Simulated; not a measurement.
# The substitutional impurity Br_F in YF3 (Pnma) at charge −1, part 2 of 2

One charge state (−1) of a substitutional impurity in YF3 (Pnma), run in a cell of 64 host atoms with 1 F taken out and 1 Br put in.

Plane-wave PAW DFT, PBEsol; relaxation and single points of a defect supercell at fixed charge in a uniform background.

So far: Set-up; Relaxation, PBEsol.

## (2) Relaxation, PBEsol (continued)

Level of this step: plane-wave PAW DFT, PBEsol; relaxation of all atoms of a defect supercell at fixed charge in a uniform background.

Step by step:

```tsv
step	energy less that of the first step (eV)	largest force component (eV/Å)
1	0.0000	8.0538
2	-2.9715	2.0526
3	-4.1238	0.6288
4	-4.5465	0.5099
5	-4.7002	0.2832
6	-4.8286	0.4792
7	-4.8689	0.1462
8	-4.8720	0.1256
9	-4.8840	0.0347
10	-4.8851	0.0369
11	-4.8848	0.0576
12	-4.8859	0.0099
```

Relaxation step 11 was tried and not accepted.

The atoms that moved most (Å, from the sites as typed, ahead of the random displacement, the mean shift of all atoms taken out):

```tsv
atom	dx	dy	dz	length
F18	-0.227	-0.307	-0.434	0.578
Y40	0.138	0.156	-0.488	0.531
Br58	0.430	0.095	0.204	0.485
F50	0.333	0.106	0.261	0.436
F60	-0.010	-0.225	0.287	0.365
Y37	-0.038	-0.220	0.173	0.282
F42	-0.078	0.160	-0.148	0.231
F53	0.121	0.001	-0.157	0.199
```

The largest force component ends at 0.0099 eV/Å, within the tolerance of 0.02 eV/Å. The energy fell by 4.89 eV, counted from the randomly displaced start.

Neighbours of Br58 at the end:

```tsv
atom	distance (Å)
F60	2.636
Y37	2.663
Y40	2.665
F42	2.693
Y36	2.696
F50	2.708
F28	2.775
F56	2.837
F47	2.838
```

## (3) Levels and charges at this geometry

Defect states can disperse in a cell of this size, so the energy is taken again at a 2×2×2 shifted mesh, on the relaxed structure. This run also reports how far each state near the gap is spread, and the spin density at the nuclei.

The sampling is now a 2×2×2 shifted mesh.

Contents of qm1_M1.point/input.yaml:

```yaml
crystal:
  checkpoint: "../qm1_M1.relax.run"
  host: checkpoint
total_charge: -1
basis:
  ecutwfc: 420
  xc_grid: 2
hamiltonian:
  xc: pbesol
kpoints:
  mp_grid: { grid: [2, 2, 2], shift: [0.5, 0.5, 0.5] }
magnetization:
  spin_polarized: true
  initial_magnetization: 1
  spin_locking: { lock_magnetization: hard }
scf:
  occupations: { method: fermi_dirac, width: 0.01 }
  max_iter: 80
output:
  forces: true
  eigenvalues: true
  charged_corrections:
    epsilon: [2.82, 2.74, 2.68]
    static_epsilon: [10.04, 9.91, 15.72]
    defect_position: [0.614101, 0.449042, 0.689005]
  eigenstates: { localisation: true }
  populations: true
  efg: {}
  band_densities: [{ bands: [v1, v1] }, { bands: [c1, c1] }]
  write_density: true
  write_potential: true
  volumetric_format: npy
checkpoint:
  read: "../qm1_M1.relax.run"
  write: "../qm1_M1.point.run"
  compress: false
  write_wavefunctions: false
  write_every: 100000
```

Launch:

```sh
dft run input.yaml --threads 4 --pin off --max-ram 7536MiB --backend cpu --events-out ev --progress --plain --runs-dir out
```

Numbers of over 12 decimals in the logs are rounded to 6 here.

The log of the run:

```text
[...]
crystal.checkpoint: the structure is that of <dir>, a `relax` run, at its step 12: its result, under pbesol at a charge of -1 e; 64 atoms read, 0 with a starting moment; crystal.structure_sha256 for this input is
Y: output.efg is read without spin–orbit coupling, which moves field gradients at and beside such atoms by some per cent and up to a factor of two; PAW files take it under magnetization.noncollinear and magnetization.spin_orbit
[...]
Crystal: 64 atoms, lattice volume = 756.720 Å³
Basis set: ecut = 420 eV, 14795 PW (Γ), exchange–correlation on 128×128×120 points (8 copies of the dense FFT grid, shifted against one another)
Bands: 321, of which v1, the nominal top of the filled ones, is band 257 counted from 1 (256 counted from 0)
Symmetry: 1 space group operations
[...]
k-points: 4 of 8 (time reversal used)
[...]
Stability of the state it starts from, as read at its close in the collinear treatment: not read negative (Ritz values of 1 − χ₀K, real part plus size of imaginary part, from 1.1 to 1.4, by its mixing steps under no symmetry); [...]
Starting moments: Σ|m| = 1 μB on 64 of 64 sites; this step starts from the density that it was given
[...]
iter 1 solved again at ethr=4.61e-8 eV; its pass at ethr=3.10e-3 eV (dr2=2.37e-4 eV) is discarded
[...]
SCF iter   5: F=-101194.128915 eV  HF=-101194.128915 eV  |F-HF|=8.44e-10  |Δ(HF+E_count)|=   2.27e-8  Δρ=4.33e-7 (↑4.33e-7 ↓3.66e-7)  dr2=4.17e-9  dr2_m=2.47e-10  M=1.000 μB ∫|m|=1.035 μB  ethr=1.24e-11  ⟨swp⟩=8.0  Hψ=13281  notcnv=0
SCF 1 converged in 5 iterations: F = -101194.128915 eV  dr2 = 4.17e-9
[...]
SCF converged after 5 iterations
Magnetization: 1.0000 μB (257.0000 up, 256.0000 down)
Absolute magnetization: 1.0382 μB (∫|ρ↑−ρ↓|, with the PAW one-centre terms)
[...]
Per-site moments (μB) at R_I (Å): [(0.00314862, 0.921199), (0.00120014, 0.932557), (0.137861, 0.932050), [... 61 left out ...]
Free energy (F): -101194.128915 eV
[...]
Internal energy: -101194.128915 eV  (E = F + TS)
E sigma→0 (E₀):  -101194.128915 eV
Fermi energy:    13.061276 (↑ 13.107191, ↓ 10.354905) eV
[...]
--- Forces (eV/Å), atoms counted from 1 ---
  atom   1  Y      0.00041645     0.00204856    -0.00222217
  atom   2  Y     -0.00220863     0.00169280     0.00104220
  [... 19 atoms left out ...]
  atom  22  F      0.00053312     0.00019292    -0.00724906
  [... 5 atoms left out ...]
  atom  28  F     -0.00311011    -0.00338195    -0.00075010
  [... 7 atoms left out ...]
  atom  36  Y     -0.00374141     0.00543301     0.00707639
  atom  37  Y      0.00105504     0.00098274    -0.00265035
  [... 2 atoms left out ...]
  atom  40  Y     -0.00763813     0.00028767    -0.00326985
  [... 1 atom left out ...]
  atom  42  F     -0.00008826     0.00011076    -0.00158902
  [... 4 atoms left out ...]
  atom  47  F      0.00220178     0.00022455     0.00018410
  [... 3 atoms left out ...]
  atom  51  F     -0.00087058     0.00005832     0.00430089
  [... 6 atoms left out ...]
  atom  58  Br     0.00324361    -0.00022453     0.00377987
  [... 1 atom left out ...]
  atom  60  F     -0.00026103     0.00036587    -0.00098550
  [... 4 atoms left out ...]
  max |Σ_I F_I| component: 2.60e-5 eV/Å
--- PAW observables at the nuclei: V_zz in 10²¹ V/m², potentials from the cell's mean, atoms counted from 1 ---
  [... 42 lines on atoms farther from the defect left out ...]
  atom  22  F  V_zz =    -5.071364   η = 0.0713   by run symmetry: allowed
            electrostatic potential = -740.666353 V   contact ρ = 3109.226465 e/Å³   contact ρ_s (e/Å³): all electrons +0.082104, valence +0.090656
  [... 10 lines on atoms farther from the defect left out ...]
  atom  28  F  V_zz =    -5.348453   η = 0.2157   by run symmetry: allowed
[...]
atom  36  Y  V_zz =    +7.204093   η = 0.5857   by run symmetry: allowed
[...]
atom  37  Y  V_zz =    +5.617390   η = 0.5423   by run symmetry: allowed
[...]
atom  40  Y  V_zz =    +4.134130   η = 0.9168   by run symmetry: allowed
[...]
atom  42  F  V_zz =    -5.000773   η = 0.2308   by run symmetry: allowed
[...]
atom  47  F  V_zz =    -5.272119   η = 0.6282   by run symmetry: allowed
[...]
atom  51  F  V_zz =    -5.324159   η = 0.5905   by run symmetry: allowed
[...]
atom  58  Br V_zz =    +5.281410   η = 0.6392   by run symmetry: allowed
[...]
atom  60  F  V_zz =    -4.238625   η = 0.4349   by run symmetry: allowed
[...]
F Makov-Payne    = n/a  (the rows are of the electrons' constant alone; dft place-levels tells what screens the charge)
[...]
--- Band table (eV; the first three rows and the last of 8) ---
[...]
[... further k-points left out ...]
--- Löwdin populations: 64 sites ---
  site symbol       q [e]    m [muB]
     0      Y      9.6676     0.0154
     1      Y      9.6536     0.0043
  [... 19 atoms left out ...]
    21      F      7.4638     0.0052
  [... 5 atoms left out ...]
    27      F      7.4266    -0.0005
  [... 7 atoms left out ...]
    35      Y      9.7607     0.0049
    36      Y      9.8055     0.0026
  [... 2 atoms left out ...]
    39      Y      9.9780     0.3968
  [... 1 atom left out ...]
    41      F      7.4564     0.0014
  [... 4 atoms left out ...]
    46      F      7.4540    -0.0000
  [... 3 atoms left out ...]
    50      F      7.4635     0.0000
  [... 6 atoms left out ...]
    57     Br      6.8987     0.0043
  [... 1 atom left out ...]
    59      F      7.4341     0.0006
  [... 4 atoms left out ...]
  spilling = 0.002803 (of n_electrons = 513.000000)
--- Band densities, each state counted as filled ---
  window                                       electrons  max residual (eV)  cut levels
  bands: [v1, v1]                    1.000000 + 1.000000             3.2e-4           0
  bands: [c1, c1]                    1.000000 + 1.000000             1.4e-4           0
```

It took 2.9 min on 4 threads of Arm Neoverse V2, shared host; peak memory 4.8 GiB.

Under PBEsol at a 2×2×2 shifted mesh the largest force component on this structure is 0.01 eV/Å.

States next to the filling edge at the first k-point, on the run's own zero (eigenstates.tsv). The participation number counts the atoms that a state is spread over, of 64; bands count from 0.

```tsv
spin	band	energy (eV)	occupation	participation	largest share on	share
down	250	5.768	1.00	19.7	F29	0.09
down	251	5.806	1.00	14.4	F42	0.14
down	252	5.986	1.00	3.8	F14	0.48
down	253	6.642	1.00	3.5	Br58	0.51
down	254	6.979	1.00	3.0	Br58	0.55
down	255	7.200	1.00	2.8	Br58	0.57
down	256	13.519	0.00	10.0	Y40	0.25
down	257	13.634	0.00	11.6	Y36	0.25
down	258	13.682	0.00	20.8	Y37	0.11
down	259	13.791	0.00	23.8	Y36	0.11
down	260	13.826	0.00	22.1	Y1	0.12
up	251	5.803	1.00	14.1	F42	0.14
up	252	5.981	1.00	3.8	F14	0.48
up	253	6.628	1.00	3.6	Br58	0.51
up	254	6.977	1.00	3.0	Br58	0.55
up	255	7.192	1.00	2.9	Br58	0.57
up	256	12.616	1.00	6.0	Y3	0.29
up	257	13.604	0.00	13.9	Y36	0.20
up	258	13.643	0.00	21.2	Y40	0.11
up	259	13.701	0.00	20.3	Y40	0.16
up	260	13.784	0.00	16.9	Y1	0.18
up	261	13.858	0.00	20.2	Y36	0.14
```

Under PBEsol at the first k-point of a 2×2×2 shifted mesh, the highest filled state is spin up, spread over 6 of 64 atoms, and the lowest empty one, 0.90 eV above it, is spin down, spread over 10 of 64 atoms.

Valence electrons by atom (Löwdin), nearest atoms first, with the excess over far atoms of the same element, which can also hold differences between inequivalent host sites (the log counts sites from 0):

```tsv
atom	distance from the centre (Å)	electrons	excess
Br58	0.48	6.899	-
Y36	2.40	9.761	0.070
F47	2.51	7.454	0.024
Y37	2.56	9.806	0.114
F22	2.66	7.464	0.034
F51	2.69	7.464	0.033
F28	2.70	7.427	-0.003
F42	2.72	7.456	0.026
```

The largest moments in the atoms' spheres: Y3 0.14, Y40 0.12, F61 0.02, F18 0.02, F46 0.01, Y8 0.01 μB.

Isotropic hyperfine couplings from the contact spin densities (Fermi contact term with core polarisation, no dipolar part), the largest:

```tsv
atom	isotope	distance from the centre (Å)	contact spin density (e/Å³)	A (MHz)
F18	19F	4.49	0.256	159.7
F61	19F	4.24	0.208	129.8
F53	19F	6.01	0.206	128.7
F31	19F	5.09	0.152	95.1
F46	19F	3.32	0.121	75.4
Y3	89Y	6.03	2.11	-68.7
F22	19F	2.66	0.0821	51.2
F25	19F	7.62	0.0554	34.5
F21	19F	5.94	0.0464	28.9
F60	19F	2.90	0.0251	15.6
```

Spin density in the ab plane at fractional z = 0.689, through the centre, with atoms of Y and F and Br within 0.45 Å of it.

Values in units of 1e-3 e/Å³, 13 rows by 16 columns, each cell a mean:
```
 0.0  0.1  0.1  0.0  0.0  0.0  0.0  0.0  0.0  0.0  0.0  0.0  0.0  0.0  0.0  0.0
 0.0  0.0  0.0  0.0  0.0  0.1  0.1  0.0  0.0  0.0  0.0  0.0  0.0  0.0  0.1  0.0
 0.0  0.0  0.0  0.0  0.0  0.0  0.0  0.0  0.2  0.2  0.0  0.0  0.0  0.0  0.0  0.1
 0.0  0.1  0.0  0.0  0.0  0.0  0.0  0.2  0.2  0.2  0.2  0.0 -0.2 -0.1  0.1  0.1
 0.0  0.0  0.1  0.0  0.0  0.0  0.0  0.1  0.3  0.4  0.1  0.0  0.2  0.0  0.0  0.0
 0.0  0.0  0.1  0.1  0.1  0.0  0.0  0.2  0.8  1.1  0.2 -0.1  0.0  0.1  0.2  0.0
 0.2  0.6  0.3  0.1  0.1  0.0  0.0  0.2  0.6  1.5  0.5 -0.5  0.4  1.3  1.3  0.2
 0.8  1.8  0.5  0.1  0.0  0.0  0.1  0.1  0.2  0.5  0.2  0.3  2.4  3.6  2.7  0.3
 0.4  0.9  0.3  0.0  0.0  0.0  0.2  0.3  0.1  0.0 -0.1  0.2  1.3  1.7  1.1  0.1
 0.2  0.3  0.2  0.0  0.0  0.0  0.1  0.2  0.1  0.0  0.0  0.0  0.0  0.1  0.0  0.0
 0.1  0.3  0.1  0.0  0.0  0.0  0.0  0.0  0.0  0.0  0.0  0.1  0.4  0.6  0.3  0.0
 0.2  0.1  0.0  0.0  0.1  0.1  0.0  0.0  0.0  0.1  0.1  0.1  0.2  0.3  0.1  0.1
 0.0  0.0  0.0  0.0  0.0  0.0  0.0  0.0  0.0  0.0  0.0  0.1  0.1  0.0  0.0  0.0
```
Columns run along a (9.3 Å), rows up along b (9.3 Å). Atoms in or near the plane, at fractional coordinates: Y at (0.06, 0.19), Y at (0.56, 0.70), F at (0.30, 0.13), F at (0.81, 0.65), F at (0.12, 0.64), F at (0.61, 0.13), F at (0.12, 0.94), Br at (0.66, 0.42).

Valence density in the ab plane at fractional z = 0.689, through the centre, with atoms of Y and F and Br within 0.45 Å of it. It is the smooth field of the valence electrons, not physical close to the nuclei.

Values in units of 1e0 e/Å³, 13 rows by 16 columns, each cell a mean:
```
0.5 6.4 6.7 0.6 0.1 0.1 0.1 0.1 0.1 0.1 0.1 0.1 0.1 0.1 0.1 0.1
0.4 1.7 1.9 0.3 0.1 0.2 0.3 0.2 0.1 0.1 0.1 0.2 0.1 0.1 0.5 0.6
0.4 0.1 0.1 0.0 0.0 0.1 0.2 0.2 0.8 0.8 0.3 0.1 0.1 0.2 0.9 1.2
0.3 1.0 1.0 0.2 0.1 0.1 0.2 0.6 2.8 3.2 1.1 0.3 1.7 1.9 0.4 0.3
0.4 5.1 6.4 0.7 0.1 0.1 0.1 0.3 1.6 2.1 0.7 0.5 5.1 6.5 0.7 0.1
0.1 1.0 1.4 0.3 0.1 0.1 0.1 0.1 0.2 0.4 0.3 0.2 0.6 0.8 0.2 0.0
0.1 0.1 0.1 0.0 0.0 0.1 0.1 0.1 0.2 0.8 1.0 0.8 0.3 0.1 0.0 0.0
0.2 0.2 0.1 0.1 0.1 0.1 0.2 0.1 0.3 1.0 0.7 1.0 0.5 0.1 0.1 0.1
0.2 0.2 0.1 0.1 0.1 0.2 0.4 0.3 0.2 0.5 0.8 0.7 0.2 0.1 0.1 0.1
1.5 1.6 0.4 0.1 0.2 0.2 0.4 0.3 0.1 0.2 0.2 0.1 0.1 0.1 0.1 0.3
3.1 3.4 1.2 0.5 3.7 3.1 0.4 0.1 0.5 2.6 1.7 0.2 0.1 0.1 0.2 0.7
1.1 1.5 0.5 0.6 5.4 5.3 0.5 0.1 0.7 5.3 3.9 0.3 0.1 0.1 0.2 0.2
0.2 0.9 0.8 0.2 0.4 0.4 0.1 0.0 0.1 0.4 0.4 0.1 0.0 0.1 0.2 0.1
```
Columns run along a (9.3 Å), rows up along b (9.3 Å). Atoms in or near the plane, at fractional coordinates: Y at (0.06, 0.19), Y at (0.56, 0.70), F at (0.30, 0.13), F at (0.81, 0.65), F at (0.12, 0.64), F at (0.61, 0.13), F at (0.12, 0.94), Br at (0.66, 0.42).

Electrostatic potential energy in the ab plane at fractional z = 0.689, through the centre, with atoms of Y and F and Br within 0.45 Å of it. With pseudopotentials it is smooth inside the atoms' cores, unlike the true potential.

Ten even steps from '_' (-43 eV) to '@' (14 eV), each cell a mean:
```
@@**::..--@@@@@@%%@@@@@@@@@@@@@@@@@@@@@@@@@@@@@@@@@@
@@**::..--%%@@@@%%@@@@@@@@@@@@@@@@@@@@@@@@@@@@%%%%%%
%%%%**==**@@@@@@@@@@@@@@@@@@@@@@@@@@@@@@@@@@%%##**##
**%%@@@@@@@@@@@@@@@@@@@@@@%%%%%%@@@@@@@@@@%%##++--==
**%%@@@@@@@@@@@@@@@@@@@@%%**++**##%%@@@@@@%%##++----
##%%@@@@@@@@@@@@@@@@@@%%**::....==##@@@@@@@@%%**++++
%%%%%%%%@@@@@@@@@@@@@@%%++______..**%%%%****##%%####
@@%%--::++@@@@@@@@@@@@%%++..____..**%%**::..==%%@@@@
@@##::..::%%@@@@@@@@@@%%##==::::==##%%##::..==%%@@@@
@@@@++--++@@@@@@@@@@@@@@%%####**##%%@@@@**++##@@@@@@
@@@@@@@@@@@@@@@@@@@@@@@@@@@@%%%%%%%%@@@@@@@@@@@@@@@@
@@@@@@@@@@@@@@@@@@@@@@@@@@@@@@##++++##%%@@@@@@@@@@@@
@@@@@@@@@@@@@@@@@@@@@@@@@@@@%%==____..**@@@@@@@@@@@@
@@@@@@@@@@@@@@@@@@@@@@@@@@@@%%::______==%%@@@@@@@@@@
@@@@@@@@@@@@@@@@@@%%%%%%%%%%%%==______++%%@@@@@@@@@@
@@@@@@@@@@@@@@@@%%%%######%%%%%%==--++%%@@@@@@@@@@@@
######%%@@@@@@@@%%##****##%%@@@@@@%%@@@@@@@@@@@@@@%%
==::--**%%@@@@@@%%%%##**##%%@@@@@@@@@@@@@@@@@@@@%%##
______::**%%@@%%%%%%%%%%%%%%@@@@@@@@@@@@@@@@@@@@%%++
______..**%%**----**@@@@@@@@%%==++%%@@@@@@@@@@@@%%==
::____--**%%==....--@@@@@@@@++....++@@@@@@@@@@@@%%**
**==++**%%@@##--::++@@@@@@@@##::::**@@@@@@@@@@@@@@%%
%%%%%%%%@@@@@@%%%%@@@@@@@@@@@@%%%%@@@@@@@@@@@@@@@@@@
@@%%****%%@@@@@@@@@@@@@@@@@@@@@@@@@@@@@@@@@@@@@@@@@@
```
Columns run along a (9.3 Å; values clipped at the 3rd and 97th percentile), rows up along b (9.3 Å). Atoms in or near the plane, at fractional coordinates: Y at (0.06, 0.19), Y at (0.56, 0.70), F at (0.30, 0.13), F at (0.81, 0.65), F at (0.12, 0.64), F at (0.61, 0.13), F at (0.12, 0.94), Br at (0.66, 0.42).

From the caveats of place-levels on the PBEsol run of this state at a 2×2×2 shifted mesh, each cut to its opening words:

- charge −1 (1 μB): the far atoms show a dipole or second moment of the defect's charge, for which the correction takes or leaves out 0.278 eV: further moments aren't read, and [...]
- charge −1 (1 μB): its displacements don't fall off away from the defect: farther atoms stand 0.074 Å off the host's places
- charge −1 (1 μB): flagged: stability check not made

## (4) Results

```
charge                                                                 : −1
total moment                                                           : 1.00 μB, locked in the input
energy gained in the first finished relaxation of this state as set up : 4.89 eV, from the randomly displaced start
largest displacement from the ideal sites                              : 0.58 Å
neighbours of Br58                                                     : F 2.64, Y 2.66, Y 2.66, F 2.69, Y 2.70, F 2.71 Å
correction by place-levels, image charge and alignment (PBEsol)        : -0.19 eV
move of Br58 off its site                                              : 0.49 Å
highest filled state at the first k-point                              : spin up, spread over 6 of 64 atoms
lowest empty state at the first k-point                                : 0.90 eV above it, spin down, spread over 10 of 64 atoms
largest contact hyperfine coupling                                     : 160 MHz (19F, F18)
```

What this shows: At charge −1 the cell relaxes by 4.89 eV from its start (a figure that depends in part on that start) in its first finished relaxation; after the last one (PBEsol) atoms stand up to 0.58 Å from the ideal sites; at the first k-point the highest filled state is spread over 6 of 64 atoms and the lowest empty one lies 0.90 eV above it. place-levels (PBEsol) holds charge −1 at 1 μB, and puts (0/−1) at 7.53 eV above the valence top, with a gap of 7.89 eV. The energy fell by 4.886 eV from the randomly displaced start; against the sites as typed, F18 ends farthest off, by 0.58 Å, once the mean shift is taken out. Against a neutral run at the same places, place-levels reads the difference in charge as narrow (1.30 Å where it is widest against the cell, wide from 1.51 Å); the carrier so read can be that of either run. What this leaves open: the images are only 8.7 Å apart; PBEsol makes the gap too small and tends to spread out bound carriers.

[Logs are printed without paths, hosts, clocks, repeated set-up lines and the standing remarks that a program may print on its own settings, such as how far it seeks lower states.]

[Hosts, paths, dates, database ids (printed as entryN), source tags and the programs' standing remarks are cut or masked in the printed files.]

[A defect's name tells the site on which it was built; relaxed atoms can leave that site.]

[For some hosts the program warned that the k-mesh of the response run may be too coarse for force constants and the static dielectric constant; such warnings are not shown here.]
